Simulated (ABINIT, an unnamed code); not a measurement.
# Excitons of AlN (P6_3/mmc): kernels and approximations, part 2 of 2

How far does the k mesh set the exciton binding of AlN (P6_3/mmc)?

ABINIT 10.8.3.22 (patched build) and the unnamed code; LDA and many-body steps on it, plane waves. Known limits of the many-body steps: not at the basis limit; coarse k mesh; bindings not settled in the k mesh.

So far. Step 9 (Dielectric constant by perturbation theory): The field response gives a mean ε∞ of 4.67, which the model screening below takes as its input. Step 11 (Empty states on the mesh, 3×3×4 mesh, 24 bands): On this mesh the gap is 4.117 eV.

### 12. Denser, shifted k mesh (3×3×4) (continued)

The ε₂ has structure finer than the step of the table below, so its rows give means over 0.25 eV, whole bins alone (the curve runs from 0 to 10.9 eV). Peaks (eV: height): BSE 4.600: 2.22, 6.300: 7.29, 7.500: 10.9, 8.500: 9.55; no electron-hole interaction 9.600: 11.7; Kohn-Sham, no shift 8.500: 11.6.

Mean over the three Cartesian directions of q; broadening 0.15 eV; transition window only. Limits: finite bands, cutoff and mesh; coarse k mesh; exciton not shown settled in the k mesh. Table of ε₂ by photon energy; means over each step:

| photon energy (eV) | BSE | no electron-hole interaction | Kohn-Sham, no shift |
| --- | --- | --- | --- |
| 0.25 | 0.00468 | 0.0026 | 0.00405 |
| 0.50 | 0.00943 | 0.00523 | 0.00814 |
| 0.75 | 0.0143 | 0.00792 | 0.0124 |
| 1.00 | 0.0195 | 0.0107 | 0.0168 |
| 1.25 | 0.0250 | 0.0136 | 0.0216 |
| 1.50 | 0.0310 | 0.0167 | 0.0268 |
| 1.75 | 0.0377 | 0.0200 | 0.0325 |
| 2.00 | 0.0452 | 0.0235 | 0.0391 |
| 2.25 | 0.0539 | 0.0274 | 0.0466 |
| 2.50 | 0.0642 | 0.0317 | 0.0558 |
| 2.75 | 0.0766 | 0.0366 | 0.0673 |
| 3.00 | 0.0923 | 0.0421 | 0.0827 |
| 3.25 | 0.113 | 0.0487 | 0.106 |
| 3.50 | 0.142 | 0.0565 | 0.148 |
| 3.75 | 0.188 | 0.0662 | 0.262 |
| 4.00 | 0.279 | 0.0789 | 0.700 |
| 4.25 | 0.547 | 0.0968 | 0.732 |
| 4.50 | 1.54 | 0.126 | 0.528 |
| 4.75 | 1.43 | 0.187 | 0.865 |
| 5.00 | 0.973 | 0.413 | 0.712 |
| 5.25 | 1.73 | 0.865 | 1.02 |
| 5.50 | 2.00 | 0.555 | 1.88 |
| 5.75 | 4.05 | 0.679 | 3.23 |
| 6.00 | 5.48 | 0.845 | 3.48 |
| 6.25 | 6.74 | 0.736 | 3.83 |
| 6.50 | 5.80 | 1.44 | 3.41 |
| 6.75 | 6.31 | 2.35 | 3.21 |
| 7.00 | 6.08 | 3.67 | 4.90 |
| 7.25 | 7.25 | 3.49 | 6.06 |
| 7.50 | 10.4 | 3.84 | 6.85 |
| 7.75 | 9.61 | 3.06 | 7.23 |
| 8.00 | 8.87 | 3.90 | 8.21 |
| 8.25 | 8.32 | 5.52 | 10.0 |
| 8.50 | 8.99 | 6.52 | 11.4 |
| 8.75 | 7.73 | 7.00 | 9.79 |
| 9.00 | 6.55 | 7.63 | 8.09 |
| 9.25 | 5.51 | 8.82 | 6.52 |
| 9.50 | 4.93 | 11.0 | 5.36 |
| 9.75 | 4.27 | 10.9 | 5.04 |
| 10.00 | 3.52 | 8.87 | 5.14 |
| 10.25 | 3.07 | 7.41 | 4.58 |
| 10.50 | 3.26 | 5.94 | 4.86 |
| 10.75 | 3.47 | 5.01 | 6.05 |

### 13. Empty states on the mesh, 6×6×4 mesh, 24 bands

This step: DFT, LDA, plane waves, norm-conserving pseudopotentials.

The input, run.abi:

```
acell 3*1.0 Angstrom
rprim 
  3.312115741816 -0.000000000004 0.000000000000
  -1.656057870905 2.868376372688 0.000000000000
  0.000000000000 0.000000000000 4.187563000000
ntypat 2
znucl 13 7
natom 4
typat 1 1 2 2
xred 
  0.333333333333 0.666666666667 0.750000000000
  0.666666666667 0.333333333333 0.250000000000
  0.333333333333 0.666666666667 0.250000000000
  0.666666666667 0.333333333333 0.750000000000
pp_dirpath "pseudos"
pseudos "Al.upf, N.upf"
ecut 36
ngkpt 6 6 4
nshiftk 1
shiftk 0.11 0.21 0.31
kptopt 3
chksymbreak 0
iscf -2
irdden 1
istwfk *1
nband 24
nbdbuf 4
tolwfr 1e-09
nstep 60
prtvol 0
indata_prefix "in"
outdata_prefix "out"
tmpdata_prefix "tmp"
```

On the command line:

```console
$ abinit run.abi > log
```

This step gave:

```yaml
gap: 3.749 eV
k_of_the_valence_top: 0.0183, 0.035, 0.0775
k_of_the_conduction_bottom: 0.0183, 0.035, 0.0775
least_direct_gap: 3.749 eV
k_points_computed: 144
lowest_point_of_the_top_converged_band_above_the_valence_top: 16.64 eV
```

On this mesh the gap is 3.749 eV.

### 14. Denser, shifted k mesh (6×6×4)

This step: Bethe-Salpeter equation on LDA with a scissors shift, plane waves, norm-conserving pseudopotentials.

run.abi: that of step 13 with these lines changed.

```diff
@@ -22,10 +22,23 @@
 chksymbreak 0
-iscf -2
+istwfk *1
+occopt 1
+irdwfk 1
+optdriver 99
+bs_calctype 1
+mbpt_sciss 1.135 eV
+bs_loband 3
+nband 13
+bs_exchange_term 1
+bs_coulomb_term 21
+bs_coupling 0
+bs_algorithm 2
+bs_freq_mesh 0 11 0.1 eV
+zcut 0.15 eV
+ecuteps 3
+ecutwfn 18
+inclvkb 2
+mdf_epsinf 4.66
 irdden 1
-istwfk *1
-nband 24
-nbdbuf 4
-tolwfr 1e-09
-nstep 60
-prtvol 0
+bs_haydock_niter 300
+bs_haydock_tol -0.02 0
 indata_prefix "in"
```

On the command line:

```console
$ abinit run.abi > log
```

Numbers from this step:

* direct gap of the transition levels: 4.884 eV
* transitions in the window: 4320
* Coulomb term of one mesh cell: 0.4904 eV

### 15. Negative scissors

run.abi: that of step 14 with these lines changed.

```diff
@@ -17,6 +17,6 @@
 ecut 36
-ngkpt 6 6 4
+ngkpt 3 3 2
 nshiftk 1
-shiftk 0.11 0.21 0.31
-kptopt 3
+shiftk 0 0 0
+kptopt 1
 chksymbreak 0
@@ -27,18 +27,15 @@
 bs_calctype 1
-mbpt_sciss 1.135 eV
-bs_loband 3
-nband 13
+mbpt_sciss -3.0 eV
+bs_loband 6
+nband 10
 bs_exchange_term 1
-bs_coulomb_term 21
+bs_coulomb_term 11
 bs_coupling 0
-bs_algorithm 2
-bs_freq_mesh 0 11 0.1 eV
+bs_algorithm 1
+bs_freq_mesh 0 3 0.05 eV
 zcut 0.15 eV
-ecuteps 3
+ecuteps 3.6
 ecutwfn 18
 inclvkb 2
-mdf_epsinf 4.66
-irdden 1
-bs_haydock_niter 300
-bs_haydock_tol -0.02 0
+irdscr 1
 indata_prefix "in"
```

On the command line:

```console
$ abinit run.abi > log
```

The run ended normally, though the input holds a fault or crude settings.

The fault put into this input: negative scissors.

### 16. The runs together

| run | mesh | transitions | broadening (eV) | direct gap (eV) | lowest state (eV) | binding (eV) | mesh cell's term (eV) | tallest peak (eV) | height |
| --- | --- | --- | --- | --- | --- | --- | --- | --- | --- |
| excitons | 3×3×2 | 648 | 0.15 | 4.433 | 3.603 | 0.830 | 0.933 | 8.00 | 20.3 |
| triplet (no exchange term) | 3×3×2 | 144 | 0.15 | 4.433 | 3.530 | 0.903 | 0.933 | - | - |
| beyond Tamm-Dancoff | 3×3×2 | 144 | 0.15 | 4.433 | 3.610 | 0.823 | 0.933 | - | - |
| RPA with local fields (no direct term) | 3×3×2 | 648 | 0.15 | 4.433 | - | - | - | 9.70 | 20.0 |
| model screening | 3×3×2 | 648 | 0.15 | 4.433 | - | - | 0.981 | 8.00 | 20.8 |
| denser, shifted k mesh (3×3×4) | 3×3×4 | 1080 | 0.15 | 5.253 | - | - | 0.779 | 7.50 | 10.9 |
| denser, shifted k mesh (6×6×4) | 6×6×4 | 4320 | 0.15 | 4.884 | - | - | 0.490 | 8.00 | 9.43 |

### 17. Outcome

| Quantity | Value |
| --- | --- |
| excitons | lowest state 3.603 eV (not settled in the k mesh) |
| triplet (no exchange term) | lowest state 3.530 eV (not settled in the k mesh) |
| beyond Tamm-Dancoff | lowest state 3.610 eV (not settled in the k mesh) |
| RPA with local fields (no direct term) | tallest peak 9.7 eV |
| model screening | tallest peak 8.0 eV |
| denser, shifted k mesh (3×3×4) | tallest peak 7.5 eV |
| denser, shifted k mesh (6×6×4) | tallest peak 8.0 eV |

On the 3×3×2 mesh the lowest exciton lies at 3.603 eV, 0.830 eV below the direct gap; one cell of the mesh carries a screened Coulomb term of 0.93 eV by a cubic estimate, rough for this lattice, so this binding is not shown settled. Triplet (no exchange term), against «excitons (3×3×2)»: the lowest state moves by −0.073 eV (keys changed: bs_loband, nband, bs_exchange_term and bs_freq_mesh). Triplets are dark. Beyond Tamm-Dancoff, against «excitons (3×3×2)»: the lowest state moves by +0.007 eV (keys changed: bs_loband, nband, bs_coupling and bs_freq_mesh). RPA with local fields (no direct term), against «excitons (3×3×2)»: the tallest peak goes from 8.00 eV to 9.70 eV (keys changed: bs_coulomb_term, bs_algorithm, bs_haydock_niter and bs_haydock_tol). Model screening, against «excitons (3×3×2)»: the tallest peak stays (keys changed: bs_coulomb_term, bs_algorithm, irdscr, mdf_epsinf, irdden, bs_haydock_niter and bs_haydock_tol). Denser, shifted k mesh (3×3×4), against «model screening (3×3×2)»: the tallest peak goes from 8.00 eV to 7.50 eV (keys changed: ngkpt, shiftk, kptopt, nband, bs_freq_mesh, ecuteps and the band window). Denser, shifted k mesh (6×6×4), against «denser, shifted k mesh (3×3×4)»: the tallest peak goes from 7.50 eV to 8.00 eV (keys changed: ngkpt). For «beyond Tamm-Dancoff» the program prints the energy to 0.01 eV alone, so further digits and smaller shifts mean nothing. A rigid shift treats all transitions alike. In the G0W0 table the openings from the upper filled bands to the empty bands at the same k run from +1.14 to +1.44 eV (median +1.36), where the shift is +1.14 eV, so peaks stand off by such differences. Lines within a few meV of each other can be one level split by numerical noise, or distinct levels. Screening is static and electronic alone, and only transitions inside the band window count. The 3×3×2 mesh is coarse for this cell, which bears on the long-range parts of exchange and screening.

[Paths, hosts, dates, memory and timing lines, banners, echoed tables and standing remarks are left out of the program output.]

[Logs are printed without paths, hosts, clocks, repeated set-up lines and the standing remarks that a program may print on its own settings, such as how far it seeks lower states.]

[Runs of the session that timed out or met a known fault of the program may be left out.]

[Hosts, paths, dates, database ids (printed as entryN), source tags and the programs' standing remarks are cut or masked in the printed files.]

[G0W0 gaps are taken among the corrected bands and points alone; a level outside them can change the order at an edge.]

[Where the unnamed code stands beside ABINIT at settings called matched, ABINIT's density can come from a denser mesh and the files from another edition; pairs whose starting gaps differed by over 0.03 eV were left out, so agreement reads better than it is.]
